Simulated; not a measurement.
# YbB2 (P6/mmm): phonons and vibrational spectra, part 2 of 3

Aim: the vibrations of YbB2 (P6/mmm), their spectra, and whether the structure is stable.

DFT PBEsol, scalar-relativistic, plane waves, PAW.

So far: The structure; Relaxation. The relaxed cell has a = 3.201, c = 3.788 Å (conventional setting).

## (3) Tight relaxation

Phonons need a cell at rest on their own settings, so the relaxation is repeated with tight tolerances on forces and stress on the k mesh and occupations of the first response run.

Contents of input.yaml:

```yaml
crystal:
  lattice:
    - [3.2011096661, 0.0, 0.0]
    - [-1.600554833, 2.7722422911, 0.0]
    - [0.0, 0.0, 3.7876049265]
  atoms:
    - { symbol: Yb, position: [0.0, 0.0, 0.0] }
    - { symbol: B, position: [0.3333333333, 0.6666666667, 0.5] }
    - { symbol: B, position: [0.6666666667, 0.3333333333, 0.5] }
kpoints:
  mp_grid: { grid: [15, 15, 12] }
hamiltonian:
  xc: pbesol
scf:
  occupations: { method: methfessel_paxton, width: 0.2 }
output:
  forces: true
  stress: true
  eigenvalues: true
  write_density: true
  write_potential: true
  elf: true
  volumetric_format: npy
relax:
  adjacent_minimum: "off"
  f_tol: 0.001
  max_steps: 60
  cell: { stress_tol: 0.01 }
```

On the command line:

```
$ dft run input.yaml --threads 8 --pin off --max-ram 14336MiB --backend cpu --events-out ev --progress --plain --runs-dir out
```

Numbers of over 12 decimals in the logs are rounded to 6 here.

The log of the run:

```text
[...]
Crystal: 3 atoms, lattice volume = 33.612 Å³
Basis set: ecut = 420 eV, 661 PW (Γ), exchange–correlation on 48×48×54 points (8 copies of the dense FFT grid, shifted against one another)
Bands: 19, of which v1, the nominal top of the filled ones, is band 15 counted from 1 (14 counted from 0)
Symmetry: 24 space group operations
[...]
k-points: 189 of 2700
[...]
--- Relaxed structure (4 steps of the walk, 4 accepted, 1 SCFs on fresh bases) ---
[...]
cell:  # Å, volume = 33.5175 Å³
    - [3.196553, -2.882650658126937e-11, 0.0]
    - [-1.598276, 2.768296, 0.0]
    - [0.0, 0.0, 3.787716]
  atoms:
    - { symbol: Yb, position: [0, 0, 0.0] }
    - { symbol: B, position: [0.333333, 0.666667, 0.500000] }
    - { symbol: B, position: [0.666667, 0.333333, 0.500000] }
[key lines of the parts left out:]
SCF converged after 6 iterations
Free energy (F): -13983.223725 eV
Fermi energy:    15.195959 eV
P = ⅓ Tr σ = -0.0017 GPa (-0.017 kbar)
```

Run time: 4.6 s. Hardware: 8 threads of Intel Xeon Platinum 8488C (Sapphire Rapids), shared host; peak memory 0.53 GiB; 30 s of CPU time.

Step by step:

```
step  energy less that of the first step (eV)  largest force component (eV/Å)  pressure (GPa)  volume (Å³)
   1                                   0.0000                          0.0000           -0.45        33.61
   2                                  -0.0002                          0.0000            0.01        33.51
   3                                  -0.0003                          0.0000           -0.01        33.52
   4                                  -0.0003                          0.0000            0.00        33.52
  5*                                  -0.0002                          0.0000            0.00        33.52
```

Relaxation steps marked * repeat the geometry before them on a plane-wave basis chosen anew for their cell, so energy and pressure can jump there.

The run keeps the 24 symmetry operations that it works with, so distortions that break them were not tested.

```
conventional cell, symmetrised  before  after  change
                         a (Å)   3.201  3.197  -0.1 %
                         b (Å)   3.201  3.197  -0.1 %
                         c (Å)   3.788  3.788  +0.0 %
              volume (Å³/atom)   11.20  11.17  -0.3 %
```

Final coordinates:

```xyz
3
Lattice="3.1966 0.0000 0.0000 -1.5983 2.7683 0.0000 0.0000 0.0000 3.7877" Properties=species:S:1:pos:R:3 pbc="T T T"
Yb    0.0000    0.0000    0.0000
B     0.0000    1.8455    1.8939
B     1.5983    0.9228    1.8939
```

Numbers from this step:

* pressure: -0.001746 GPa
* volume per atom: 11.17 Å³

Electrostatic potential energy in the ab plane at fractional z = 0.500, with atoms of B within 0.2 Å of it. With pseudopotentials it is smooth inside the atoms' cores, unlike the true potential.

Values in eV, 16 rows by 16 columns:
```
 18  18  17  17  15  13  10   7   7  10  13  15  17  17  18  18
 18  17  17  15  11   4  -5  -9  -5   4  11  15  17  17  18  18
 17  17  15  10  -2 -19 -29 -29 -19  -2  11  15  17  17  17  17
 17  15  11  -2 -24 -40 -45 -40 -24  -2  11  15  17  17  17  17
 15  13   4 -19 -40 -45 -45 -40 -19   4  13  15  15  15  15  15
 13  10  -5 -29 -45 -45 -45 -29  -5  10  13  13  11  11  11  13
 11   7  -9 -29 -40 -40 -29  -9   7  11  10   4  -2  -2   4  10
 11   7  -5 -19 -24 -19  -5   7  11   7  -5 -19 -24 -19  -5   7
 11  10   4  -2  -2   4  10  11   7  -9 -29 -40 -40 -29  -9   7
 13  13  11  11  11  13  13  10  -5 -29 -45 -45 -45 -29  -5  10
 15  15  15  15  15  15  13   4 -19 -40 -45 -45 -40 -19   4  13
 17  17  17  17  17  15  11  -2 -24 -40 -45 -40 -24  -2  11  15
 17  17  17  17  17  15  11  -2 -19 -29 -29 -19  -2  10  15  17
 18  18  18  17  17  15  11   4  -5  -9  -5   4  11  15  17  17
 18  18  18  17  17  15  13  10   7   7  10  13  15  17  17  18
 18  18  18  17  17  15  13  11  11  11  13  15  17  17  18  18
```
Columns run along a (3.2 Å; values clipped at the 3rd and 97th percentile), rows up along b (3.2 Å). Atoms in or near the plane, at fractional coordinates: B at (0.33, 0.67), B at (0.67, 0.33).

Valence density in the ab plane at fractional z = 0.500, with atoms of B within 0.2 Å of it. It is the smooth field of the valence electrons, not physical close to the nuclei.

Ten even steps from '_' (0.11 e/Å³) to '@' (0.78 e/Å³):
```
____..::--++##@@@@##++--::..____
__....--++##@@@@@@##++--....____
..::--==##%%@@@@%%##==--::......
::--++##%%##++##%%##++--::::..::
==++##%%##----##%%##++==--------
**##@@@@++--++@@@@##**++++==++++
%%@@@@@@####@@@@@@%%############
%%@@@@%%%%%%@@@@%%@@@@%%%%%%@@@@
%%############%%@@@@@@####@@@@@@
**++++==++++**##@@@@++--++@@@@##
==--------==++##%%##----##%%##++
::::..::::--++##%%##++##%%##++--
........::--==##%%@@@@%%##==--::
______....--++##@@@@@@##++--....
______..::--++##@@@@##++--::..__
______..::==**%%%%%%**==::..____
```
Columns run along a (3.2 Å), rows up along b (3.2 Å). Atoms in or near the plane, at fractional coordinates: B at (0.33, 0.67), B at (0.67, 0.33).

ELF in the ab plane at fractional z = 0.500, with atoms of B within 0.2 Å of it. It is the smooth field of the valence electrons, not physical close to the nuclei.

Ten even steps from '_' (0.00) to '@' (0.89):
```
....::==**%%@@@@@@@@%%**==::....
..::==++####%%%%%%####++==::....
--==++****==----==****++==--::::
++**##**--______--**##**++======
##%%##==________==##%%##**++++**
@@@@%%--______--%%@@@@%%##**##%%
@@@@%%--____--%%@@@@@@##****##@@
@@@@%%==--==%%@@@@@@%%==--==%%@@
@@@@##****##@@@@@@%%--____--%%@@
@@%%##**##%%@@@@%%--______--%%@@
##**++++**##%%##==________==##%%
++======++**##**--______--**##**
--::::--==++****==----==****++==
......::==++####%%%%%%####++==::
......::==**%%@@@@@@@@%%**==::..
__....--++##@@@@@@@@@@##++--....
```
Columns run along a (3.2 Å), rows up along b (3.2 Å). Atoms in or near the plane, at fractional coordinates: B at (0.33, 0.67), B at (0.67, 0.33).

The forces vanish by symmetry and the pressure is -0.002 GPa, within the tolerances set. The cell now holds 11.17 Å³/atom.

## (4) Zone-centre response

The zone centre comes first: it holds the modes that light can see, as far as symmetry allows. No field response is asked, since the mesh shows no gap.

input.yaml, the sections that differ from step 3:

```yaml
crystal:
  lattice:
    - [3.1965527473, 0.0, 0.0]
    - [-1.5982763736, 2.7682958837, 0.0]
    - [0.0, 0.0, 3.7877156602]
  atoms:
    - { symbol: Yb, position: [0.0, 0.0, 0.0] }
    - { symbol: B, position: [0.3333333333, 0.6666666667, 0.5] }
    - { symbol: B, position: [0.6666666667, 0.3333333333, 0.5] }
output:
  eigenvalues: true
phonons:
  method: dfpt
# kpoints, hamiltonian, scf: as in step 3
# relax: removed
```

The log of the run:

```text
zone centre: on kpoints.mp_grid the ground state, and the responses unless they are solved on pairs of k-points, stand on 448 of the mesh's 2700 k-points, reduced under 4 symmetry operations, with k and −k counted as one. Each operation leaves every solved displacement unchanged or reverses it
[...]
Crystal: 3 atoms, lattice volume = 33.518 Å³
Basis set: ecut = 420 eV, 661 PW (Γ), exchange–correlation on 48×48×54 points (8 copies of the dense FFT grid, shifted against one another)
Bands: 19, of which v1, the nominal top of the filled ones, is band 15 counted from 1 (14 counted from 0)
Symmetry: 24 space group operations
k-points: 448 of 2700 (irreducible under 4 space group operations, time reversal used)
[...]
SCF iter   1: F=—  HF=-13988.245860 eV  |F-HF|=—  |Δ(HF+E_count)|=         —  Δρ=4.15e-1  dr2=5.64e1  ethr=3.10e-3  ⟨swp⟩=5.0  Hψ=41391  notcnv=0
[...]
SCF iter  15: F=-13983.223725 eV  HF=-13983.223725 eV  |F-HF|=9.09e-12  |Δ(HF+E_count)|=  5.46e-12  S|Δr|=    0.00e0  Δρ=1.07e-7  dr2=2.90e-12  ethr=1.00e-12  ⟨swp⟩=7.0  Hψ=46902  notcnv=0
SCF 1 converged in 15 iterations: F = -13983.223725 eV  dr2 = 2.90e-12
[...]
DFPT response loops at Γ: preconditioner auto → Kerker (q_TF=auto, 2.678 Å⁻¹) (partly filled bands, converged f_vac=0.000); β = 1.00, the filter's whole step (`scf.mixing.beta` (0.50) is not read by the response loops under this deck's `scf.mixing.preconditioner`; to damp them name `kerker` or `kerker_dos`, under which they read `scf.mixing.beta`, and type it under 1.00, their step now; both keys bind the ground state too); Broyden in place of MSR1
SCF converged after 15 iterations
[...]
Free energy (F): -13983.223725 eV
[...]
Internal energy: -13983.283774 eV  (E = F + TS)
E sigma→0 (E₀):  -13983.238737 eV
Entropy (-TS):   0.060049 eV (20.016 meV/atom)
Fermi energy:    15.195960 eV
[...]
--- Band table (eV; the first three rows and the last of 448) ---
  k-point 0: bands = [... 11 lower, 14.8138, 14.8716, 14.8716, 14.9075, 15.3421, 21.8262, 21.8262, 21.9991]
  k-point 1: bands = [... 11 lower, 14.8764, 14.9075, 14.9993, 14.9993, 15.7566, 21.3556, 21.3556, 21.6519]
  k-point 2: bands = [... 11 lower, 14.8900, 14.9075, 15.2516, 15.2516, 16.5812, 20.4782, 20.4782, 21.1924]
  k-point 447: bands = [... 11 lower, 14.8572, 14.8811, 14.9150, 14.9740, 15.2659, 21.7367, 22.6574, 23.2337]
--- Phonons (Γ-DFPT): 4 representative perturbations + reference, on 448 of 2700 k-points (Σ response iterations 12) ---
  k mesh reduced under 4 symmetry operations, with k and −k counted as one. Each operation leaves every solved displacement unchanged or reverses it
  ASR residual: 9.678e-5 → 0.000e0 eV/Å²; symmetrization residual: 4.528e-7 eV/Å²
  ASR residual per site (eV/Å²): 9.68e-5 1.92e-5 1.92e-5
  Γ frequencies (cm⁻¹): 0.00 0.00 0.00 283.32 283.32 352.78 580.96 584.92 584.92
  non-analytic LO–TO correction: not included (Born effective charges unavailable; polar crystals: no LO–TO splitting at Γ)
```

It took 15 s on 8 threads; peak memory 1.3 GiB; 95 s of CPU time.

Reading the cycles: dr2 is the Hartree energy of the density residual (eV), the measure of convergence; HF is the Harris–Foulkes estimate of the energy, which meets the free energy F at convergence.

This step gave:

| Item | Value |
| --- | --- |
| sum-rule residual before enforcement | 9.68e-5 eV/Å² |
| point group | 6/mmm |
| highest optical mode at the zone centre (no LO-TO term) | 584.9 cm⁻¹ |
| lowest optical zone-centre mode | 283.3 cm⁻¹ |

Patterns of degenerate modes are one choice out of their space. Modes at Γ, with each element's share of the kinetic energy:

```
mode  frequency (cm⁻¹)  symmetry  Yb %  B %
   1               0.0  acoustic    89   11
   2               0.0  acoustic    89   11
   3               0.0  acoustic    89   11
   4             283.3       E1u    11   89
   5             283.3       E1u    11   89
   6             352.8       A2u    11   89
   7             581.0       B1g     0  100
   8             584.9       E2g     0  100
   9             584.9       E2g     0  100
```

Displacements in mode 4 (283.3 cm⁻¹), the largest set to 1:
```
Yb1  0.00 -0.12  0.00
B2   0.00  1.00  0.00
B3   0.00  1.00  0.00
```

Displacements in mode 9 (584.9 cm⁻¹), the largest set to 1:
```
Yb1  0.00  0.00  0.00
B2   1.00 -0.02  0.00
B3  -1.00  0.02  0.00
```

Before it was imposed, the acoustic sum rule was missed by 9.7e-5 eV/Å². Small misses are needed for a sound result but don't prove that mesh and cutoff are converged. The lowest optical mode is real, 283 cm⁻¹.

(Part 2 of 3 ends here.)

[Logs are printed without paths, hosts, clocks, repeated set-up lines and the standing remarks that a program may print on its own settings, such as how far it seeks lower states.]

[Hosts, paths, dates, database ids (printed as entryN), source tags and the programs' standing remarks are cut or masked in the printed files.]
